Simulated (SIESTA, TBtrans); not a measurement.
# 1,2-ethanediamine between adatoms on two Au(111) faces, 3 x 3 cell: electron transport, first of a series, part 2 of 4

The experiment to be met: break-junction conductances of alkanediamines with 2 to 8 carbon atoms on gold decay with β = 0.91 ± 0.03 per methylene group (Single-molecule circuits with well-defined molecular conductance (2006), arXiv cond-mat/0603281). Aim: the trend of the conductance over a series that starts from 1,2-ethanediamine between adatoms on two Au(111) faces, 3 x 3 cell. The current runs along the third cell vector; the first and last atoms are layers of the leads.

SIESTA 5.4.2 and TBtrans 5.4.2; PBE, numerical atomic orbitals (DZP), PseudoDojo norm-conserving files converted to PSML; Green functions with half-infinite leads (the session's first sound run).

So far. Step 2 (One principal layer of the lead): SIESTA lists orbital radii in bohr. The longest on the lead's atoms, 6.13 bohr, is 3.24 Å, so two such orbitals overlap up to 6.49 Å; the nearest atoms of layers two apart are 9.78 Å apart. The projectors of the pseudopotentials let the Hamiltonian reach a little farther than the overlap.

## (3) Self-consistent junction, 0 V, 86 atoms, case carbon atoms 2

This step: PBE, numerical atomic orbitals (DZP), PseudoDojo norm-conserving files converted to PSML; periodic run of the junction (SIESTA 5.4.2).

The junction runs as a periodic cell, and its Hamiltonian is saved for the transmission.

Input file DEV.fdf:

```
SystemLabel DEV
NumberOfAtoms 86
NumberOfSpecies 4
%block ChemicalSpeciesLabel
  1 79 Au
  2 1 H
  3 7 N
  4 6 C
%endblock ChemicalSpeciesLabel
LatticeConstant 1.0 Ang
%block LatticeVectors
  8.845906 0.000000 0.000000
  4.422953 7.660779 0.000000
  0.000000 0.000000 27.072241
%endblock LatticeVectors
AtomicCoordinatesFormat Ang
%block AtomicCoordinatesAndAtomicSpecies
  0.000000 0.000000 1.203775 1
  1.474318 2.553593 1.203775 1
  2.948635 5.107186 1.203775 1
  2.948635 0.000000 1.203775 1
  4.422953 2.553593 1.203775 1
  5.897271 5.107186 1.203775 1
  5.897271 0.000000 1.203775 1
  7.371588 2.553593 1.203775 1
  8.845906 5.107186 1.203775 1
  1.474318 0.851198 3.611326 1
  2.948635 3.404791 3.611326 1
  4.422953 5.958384 3.611326 1
  4.422953 0.851198 3.611326 1
  5.897271 3.404791 3.611326 1
  7.371588 5.958384 3.611326 1
  7.371588 0.851198 3.611326 1
  8.845906 3.404791 3.611326 1
  10.320223 5.958384 3.611326 1
  2.948635 1.702395 6.018877 1
  4.422953 4.255988 6.018877 1
  5.897271 6.809581 6.018877 1
  5.897271 1.702395 6.018877 1
  7.371588 4.255988 6.018877 1
  8.845906 6.809581 6.018877 1
  8.845906 1.702395 6.018877 1
  10.320223 4.255988 6.018877 1
  11.794541 6.809581 6.018877 1
  4.422953 2.553593 8.185672 1
  3.685212 0.466269 9.055011 2
  5.313458 0.384752 9.065305 2
  4.523486 0.943488 9.384604 3
  4.506656 0.978015 10.846981 4
  6.659409 1.220060 11.032680 2
  5.753171 2.737447 11.077593 2
  3.598652 1.493500 11.179546 2
  8.882618 7.610781 11.224461 2
  5.745617 1.693350 11.410159 4
  5.767104 1.661513 12.872536 3
  5.856025 0.698011 13.191835 2
  6.599511 2.148893 13.202127 2
  4.422953 2.553593 14.071468 1
  1.474318 0.851198 16.238263 1
  2.948635 3.404791 16.238263 1
  4.422953 5.958384 16.238263 1
  4.422953 0.851198 16.238263 1
  5.897271 3.404791 16.238263 1
  7.371588 5.958384 16.238263 1
  7.371588 0.851198 16.238263 1
  8.845906 3.404791 16.238263 1
  10.320223 5.958384 16.238263 1
  2.948635 1.702395 18.645814 1
  4.422953 4.255988 18.645814 1
  5.897271 6.809581 18.645814 1
  5.897271 1.702395 18.645814 1
  7.371588 4.255988 18.645814 1
  8.845906 6.809581 18.645814 1
  8.845906 1.702395 18.645814 1
  10.320223 4.255988 18.645814 1
  11.794541 6.809581 18.645814 1
  0.000000 0.000000 21.053364 1
  1.474318 2.553593 21.053364 1
  2.948635 5.107186 21.053364 1
  2.948635 0.000000 21.053364 1
  4.422953 2.553593 21.053364 1
  5.897271 5.107186 21.053364 1
  5.897271 0.000000 21.053364 1
  7.371588 2.553593 21.053364 1
  8.845906 5.107186 21.053364 1
  1.474318 0.851198 23.460915 1
  2.948635 3.404791 23.460915 1
  4.422953 5.958384 23.460915 1
  4.422953 0.851198 23.460915 1
  5.897271 3.404791 23.460915 1
  7.371588 5.958384 23.460915 1
  7.371588 0.851198 23.460915 1
  8.845906 3.404791 23.460915 1
  10.320223 5.958384 23.460915 1
  2.948635 1.702395 25.868466 1
  4.422953 4.255988 25.868466 1
  5.897271 6.809581 25.868466 1
  5.897271 1.702395 25.868466 1
  7.371588 4.255988 25.868466 1
  8.845906 6.809581 25.868466 1
  8.845906 1.702395 25.868466 1
  10.320223 4.255988 25.868466 1
  11.794541 6.809581 25.868466 1
%endblock AtomicCoordinatesAndAtomicSpecies
XC.Functional GGA
XC.Authors PBE
PAO.BasisSize DZP
PAO.EnergyShift 0.01 Ry
PAO.SplitNorm 0.15
Mesh.Cutoff 300 Ry
ElectronicTemperature 300 K
Spin non-polarized
MaxSCFIterations 200
SCF.MustConverge true
SCF.DM.Tolerance 0.0001
SCF.H.Tolerance 0.001 eV
SCF.Mixer.Method Pulay
SCF.Mixer.Weight 0.05
SCF.Mixer.History 10
WriteMullikenPop 1
%block kgrid.MonkhorstPack
  4 0 0 0.0
  0 4 0 0.0
  0 0 2 0.0
%endblock kgrid.MonkhorstPack
%block TS.Elecs
  Left
  Right
%endblock TS.Elecs
%block TS.Elec.Left
  HS ELEC.TSHS
  chemical-potential Left
  semi-inf-direction -A3
  electrode-position 1
  bulk false
  Eta 0.0001 eV
  Out-of-core true
  tbt.Out-of-core false
%endblock TS.Elec.Left
%block TS.Elec.Right
  HS ELEC.TSHS
  chemical-potential Right
  semi-inf-direction +A3
  electrode-position end -1
  bulk false
  Eta 0.0001 eV
  Out-of-core true
  tbt.Out-of-core false
%endblock TS.Elec.Right
%block TS.ChemPots
  Left
  Right
%endblock TS.ChemPots
%block TS.ChemPot.Left
  mu V/2
  contour.eq
    begin
      C-Left
      T-Left
    end
%endblock TS.ChemPot.Left
%block TS.Contour.C-Left
  part circle
  from -130.0 eV + V/2 to -10 kT + V/2
  points 40
  method g-legendre
%endblock TS.Contour.C-Left
%block TS.Contour.T-Left
  part tail
  from prev to inf
  points 10
  method g-fermi
%endblock TS.Contour.T-Left
%block TS.ChemPot.Right
  mu -V/2
  contour.eq
    begin
      C-Right
      T-Right
    end
%endblock TS.ChemPot.Right
%block TS.Contour.C-Right
  part circle
  from -130.0 eV - V/2 to -10 kT - V/2
  points 40
  method g-legendre
%endblock TS.Contour.C-Right
%block TS.Contour.T-Right
  part tail
  from prev to inf
  points 10
  method g-fermi
%endblock TS.Contour.T-Right
TS.Elecs.Neglect.Principal true
TS.Contours.Eq.Pole 2.5 eV
%block TS.Contours.nEq
  neq
%endblock TS.Contours.nEq
%block TS.Contour.nEq.neq
  part line
  from -|V|/2 - 5 kT to |V|/2 + 5 kT
  delta 0.02 eV
  method mid-rule
%endblock TS.Contour.nEq.neq
SaveElectrostaticPotential true
DM.UseSaveDM true
SolutionMethod diagon
TS.HS.Save true
```

Started as:

```sh
$ OMP_NUM_THREADS=1 mpirun -n 8 siesta DEV.fdf > s0.scf0.out
```

Output:

```text
[set-up: chosen lines alone; mixer, timer, moment and ruler lines and repeats of a warning are left out throughout]
                           *  WELCOME TO SIESTA  *
reinit: Reading from file DEV.fdf
reinit: System Label: DEV
Semicore shell(s) with  8 electrons included in the valence for Au
# WARNING: This information might be incomplete!
siesta: System type = bulk
initatomlists: Number of atoms, orbitals, and projectors:     86  1498  1922
redata: Spin configuration                          = none
redata: Mesh Cutoff                                 =   300.0000 Ry
redata: Max. number of SCF Iter                     =      200
Total number of electrons:  1432.000000
siesta: k-grid: Number of k-points = 23
Attempting to read DM from file... Failed...
InitMesh: MESH = 80 x 80 x 288 = 1843200
InitMesh: Mesh cutoff (required, used) =   300.000   301.395 Ry
[...]
iscf     Eharris(eV)        E_KS(eV)     FreeEng(eV)     dDmax    Ef(eV) dHmax(eV)
   scf:    1  -298033.999468  -298860.190424  -298860.251079  1.961837  0.378221 47.612377
   scf:    2  -297711.362627  -298753.918599  -298754.004518  0.970156 -0.281732 57.712042
   scf:    3  -299054.734674  -299139.991400  -299140.069186  0.377524 -0.272543 19.045668
   scf:    4  -299313.756553  -299233.045740  -299233.143262  0.349092 -0.865532 11.466220
   scf:    5  -299379.222056  -299331.452216  -299331.508711  0.499897 -2.086378  4.987091
   scf:    6  -299336.845758  -299334.997430  -299335.057586  0.108803 -2.150043  3.506587
   scf:    7  -299334.405419  -299334.710721  -299334.771833  0.008602 -2.167020  3.941410
   scf:    8  -299333.559476  -299334.161079  -299334.224322  0.013702 -2.195388  4.463732
   scf:    9  -299336.606889  -299336.413547  -299336.466232  0.106890 -2.023951  0.795393
   scf:   10  -299336.473118  -299336.531985  -299336.583029  0.020881 -2.043362  0.574987
   scf:   11  -299336.606827  -299336.580008  -299336.631594  0.009996 -2.030362  0.313223
   scf:   12  -299336.523682  -299336.579595  -299336.631859  0.008625 -2.023214  0.334917
   scf:   13  -299336.589175  -299336.598646  -299336.650524  0.007825 -2.036643  0.132542
   scf:   14  -299336.576958  -299336.595215  -299336.647524  0.008848 -2.025602  0.229876
   scf:   15  -299336.605080  -299336.603786  -299336.655983  0.004728 -2.038383  0.016778
   scf:   16  -299336.603788  -299336.603845  -299336.656119  0.001050 -2.038637  0.024473
   scf:   17  -299336.603981  -299336.603962  -299336.656232  0.000511 -2.040194  0.010289
   scf:   18  -299336.604035  -299336.604004  -299336.656300  0.000237 -2.040538  0.006961
   scf:   19  -299336.604057  -299336.604033  -299336.656339  0.000157 -2.041714  0.007140
   scf:   20  -299336.604030  -299336.604037  -299336.656365  0.000340 -2.042814  0.003518
   scf:   21  -299336.604037  -299336.604037  -299336.656367  0.000028 -2.042984  0.003380
   scf:   22  -299336.604040  -299336.604039  -299336.656369  0.000113 -2.043428  0.002300
   scf:   23  -299336.604039  -299336.604039  -299336.656369  0.000018 -2.043508  0.001995
   scf:   24  -299336.604042  -299336.604041  -299336.656370  0.000029 -2.043560  0.001252
   scf:   25  -299336.604038  -299336.604039  -299336.656370  0.000062 -2.043612  0.000407
SCF Convergence by DM+H criterion
max |DM_out - DM_in|         :     0.0000619407
max |H_out - H_in|      (eV) :     0.0004072440
SCF cycle converged after 25 iterations
[...]
siesta: E_KS(eV) =          -299336.6040
[...]
Max    2.402247    constrained
[...]
[... cut ...]
[...]
siesta: Final energy (eV):
siesta:  Band Struct. =  -47192.626589
siesta:       Kinetic =   86252.743876
siesta:       Hartree =  439051.328287
siesta:         Edftu =       0.000000
siesta:       Eso     =       0.000000
siesta:    Ext. field =       0.000000
siesta:         Exch. =  -49696.126378
siesta:         Corr. =   -3073.571878
siesta:     Bulk bias =       0.000000
siesta:   Exch.-corr. =  -52769.698256
siesta:  Ion-electron = -973535.188317
siesta:       Ion-ion =  201664.210370
siesta:       Ekinion =       0.000000
siesta: D3 dispersion =       0.000000
siesta:         Total = -299336.604039
siesta:         Fermi =      -2.043612
[...]
WARNING: BASIS_ENTHALPY and BASIS_HARRIS_ENTHALPY files are deprecated. They will be removed in future releases.
[...]
dhscf: Vacuum level (max, mean) =    1.549092    0.997099 eV
[...]
Job completed
Job completed
```

Wall time 37 min (8 MPI ranks of Arm Neoverse N1, shared host); peak memory 2.4 GiB.

This step gave:

- free energy: -299336.6564 eV
- Fermi energy: -2.044 eV
- orbitals: 1498

This run is periodic; the leads' self-energies come in only at the next step. The largest force on an atom between the electrode layers is 3.0 eV/Å, so this geometry lies far from its minimum at this level.

## (4) T(E) at 0 V, 86 atoms, case carbon atoms 2

This step: PBE, numerical atomic orbitals (DZP), PseudoDojo norm-conserving files converted to PSML; Hamiltonian of the periodic cell between leads' self-energies (TBtrans 5.4.2).

T(E) comes from the Green function of the saved Hamiltonian with both leads attached, energy by energy.

Input file TBT.fdf:

```
TS.Voltage 0 eV
TBT.HS DEV.TSHS
%block TBT.k
  4 0 0 0.0
  0 4 0 0.0
  0 0 1 0.0
%endblock TBT.k
%block TBT.Contour.line
  from -1.02 eV to 1.02 eV
  delta 0.04 eV
  method mid-rule
%endblock TBT.Contour.line
TBT.T.Bulk true
TBT.DOS.Gf true
TBT.T.Eig 3
TBT.Elecs.Eta 0.0001 eV
%include DEV.fdf
```

Started as:

```sh
$ OMP_NUM_THREADS=1 mpirun -n 8 tbtrans TBT.fdf > s0.tbt0.out
```

Output:

```text
[set-up: chosen lines alone; mixer, timer, moment and ruler lines and repeats of a warning are left out throughout]
                           *  WELCOME TO TBtrans  *
reinit: Reading from file TBT.fdf
reinit: System Label: DEV
tbt: Number of transport k-points = 10
tbt: Electronic temperature (reference)             =  300.0000 K
tbt: No applied bias
tbt:           >> Electrodes <<
tbt: >> Left
tbt:   Chemical shift                               =    0.000000 eV
tbt:   Electronic temperature                       =  300.000000 K
tbt:   Electrode self-energy imaginary Eta          =  0.1000E-03 eV
tbt: >> Right
tbt:   Chemical shift                               =    0.000000 eV
tbt:   Electronic temperature                       =  300.000000 K
tbt:   Electrode self-energy imaginary Eta          =  0.1000E-03 eV
ts:              >> TBtrans contour <<
 Left principal cell is perfect!
 Right principal cell is perfect!
Region (32): [A]-device
  [ 28 -- 59 ]
  [ 1 -- 27 ]
  [ 28 -- 37 ]
  [ 60 -- 86 ]
  [ 42 -- 59 ]
Region (3): [TRI] device region
tbt: [memory] sum of electrode and sparse: 52.509 MB
tbt: Estimated file size of DEV.TBT.nc: 2.940 MB
[...]
Currents (ensure entire Fermi function window):
Left -> Right, V [V] / I [A]:  0.00000     V /  0.00000     A
Left -> Right, V [V] / P [W]:  0.00000     V /  0.00000     W
```

Wall time 25 min (8 MPI ranks); peak memory 1.3 GiB.

Numbers from this step:

| Quantity | Value |
| --- | --- |
| transmission at the Fermi level | 0.001670 |
| open channels of the lead | 7.685 |
| conductance | 0.001689 G₀ |
| thermopower | -16.61 μV/K |

One spin. The transmission by energy, zero at the Fermi level:

energy (eV), transmission and a bar:
```
   -1.000    0.00047 
   -0.920    0.00050 
   -0.880    0.00051 
   -0.800    0.00055 
   -0.720    0.00060 #
   -0.640    0.00065 #
   -0.600    0.00074 #
   -0.520    0.00117 ###
   -0.440    0.00221 #######
   -0.360    0.00154 #####
   -0.320    0.00123 ###
   -0.240    0.00113 ###
   -0.160    0.00125 ###
   -0.120    0.00133 ####
   -0.040    0.00154 #####
    0.000    0.00167 #####
    0.040    0.00182 ######
    0.120    0.00225 ########
    0.160    0.00259 #########
    0.240    0.00758 ##############################
    0.320    0.00342 ############
    0.360    0.00204 #######
    0.440    0.00160 #####
    0.520    0.00175 #####
    0.600    0.00202 #######
    0.640    0.00218 #######
    0.720    0.00255 #########
    0.800    0.00297 ###########
    0.880    0.00348 #############
    0.920    0.00377 ##############
    1.000    0.00444 #################
```

At the mean Fermi level; k in fractions of b1, b2. Transmission by k:

```
   k1         k2  weight         t
-0.25  -9.19e-18   0.125  0.002334
    0          0  0.0625   1.09e-4
  0.5   1.84e-17  0.0625  0.001277
-0.25       0.25   0.125  0.001252
    0       0.25   0.125  0.002332
 0.25       0.25   0.125  0.002642
  0.5       0.25   0.125  0.001388
-0.25        0.5   0.125   0.00139
    0        0.5  0.0625  0.001274
  0.5        0.5  0.0625  0.001378
```

One spin. The open channels of the lead by energy, zero at the Fermi level:

```
energy (eV)  open channels of the lead
     -1.000                       5.69
     -0.920                       5.69
     -0.800                       5.69
     -0.720                       5.69
     -0.600                       5.81
     -0.520                       5.81
     -0.440                       6.56
     -0.320                       7.68
     -0.240                       7.68
     -0.160                       7.68
     -0.040                       7.68
      0.000                       7.68
      0.040                       7.68
      0.160                       7.68
      0.240                       7.31
      0.320                       7.31
      0.440                       7.31
      0.520                       7.31
      0.600                       7.31
      0.720                       7.31
      0.800                       7.31
      0.920                       7.31
      1.000                       7.31
```

Eigenchannel transmission against energy, zero at the Fermi level:

```
energy (eV)  channel 1  channel 2  channel 3
     -1.000     3.9e-4     6.5e-5     1.5e-5
     -0.960     4.0e-4     6.8e-5     1.5e-5
     -0.880     4.2e-4     7.5e-5     1.5e-5
     -0.840     4.3e-4     8.0e-5     1.5e-5
     -0.800     4.5e-4     8.4e-5     1.5e-5
     -0.720     4.8e-4     9.4e-5     1.5e-5
     -0.680     5.1e-4     1.0e-4     1.5e-5
     -0.640     5.2e-4     1.1e-4     1.6e-5
     -0.560     7.5e-4     1.2e-4     1.6e-5
     -0.520    0.00102     1.2e-4     1.6e-5
     -0.440    0.00205     1.4e-4     1.7e-5
     -0.400    0.00190     1.5e-4     1.7e-5
     -0.360    0.00136     1.6e-4     1.8e-5
     -0.280     9.1e-4     1.9e-4     2.0e-5
     -0.240     8.9e-4     2.0e-4     2.2e-5
     -0.200     9.2e-4     2.2e-4     2.3e-5
     -0.120    0.00103     2.6e-4     2.6e-5
     -0.080    0.00111     2.8e-4     2.8e-5
     -0.040    0.00119     3.0e-4     2.9e-5
      0.000    0.00130     3.3e-4     3.1e-5
      0.040    0.00143     3.5e-4     3.2e-5
      0.080    0.00159     3.8e-4     3.4e-5
      0.120    0.00180     4.0e-4     3.6e-5
      0.200    0.00264     4.6e-4     3.9e-5
      0.240    0.00706     4.5e-4     4.1e-5
      0.280    0.00663     4.3e-4     4.4e-5
      0.360    0.00154     4.4e-4     4.9e-5
      0.400    0.00113     4.6e-4     4.9e-5
      0.440    0.00104     5.0e-4     4.6e-5
      0.520    0.00113     5.6e-4     4.4e-5
      0.560    0.00121     6.0e-4     4.5e-5
      0.640    0.00140     7.1e-4     5.1e-5
      0.680    0.00151     7.7e-4     5.4e-5
      0.720    0.00163     8.4e-4     5.8e-5
      0.800    0.00190     9.8e-4     6.7e-5
      0.840    0.00206    0.00106     7.2e-5
      0.880    0.00223    0.00115     7.7e-5
      0.960    0.00262    0.00135     9.0e-5
      1.000    0.00285    0.00145     9.7e-5
```

The conductance is 0.00169 G0. The largest eigenchannels at the Fermi level pass 0.0013, 3.3e-4 and 3.1e-5 (means over the transverse mesh). The thermopower is negative, since T(E) rises through the Fermi level. By hand: With G0 = 2e²/h = 77.48 µS, G = 0.00169 × 77.48 µS = 0.131 µS, a resistance of 7.64 MΩ a cell. Mott's formula S = −(π²k²T/3e) d ln T/dE has the factor 7.33 µV/K × eV at 300 K; T(−0.05 eV) = 0.001512 and T(+0.05 eV) = 0.001870 give a slope of 2.13 per eV and S ≈ -15.6 µV/K, against -16.6 from the full integral.

(Part 2 of 4 ends here.)

[Logs are printed without paths, hosts, clocks, repeated set-up lines and the standing remarks that a program may print on its own settings, such as how far it seeks lower states.]

[Hosts, paths, dates, database ids (printed as entryN), source tags and the programs' standing remarks are cut or masked in the printed files.]

[The hand estimate by Mott's formula is printed only where it lies within 25 % of the full integral.]
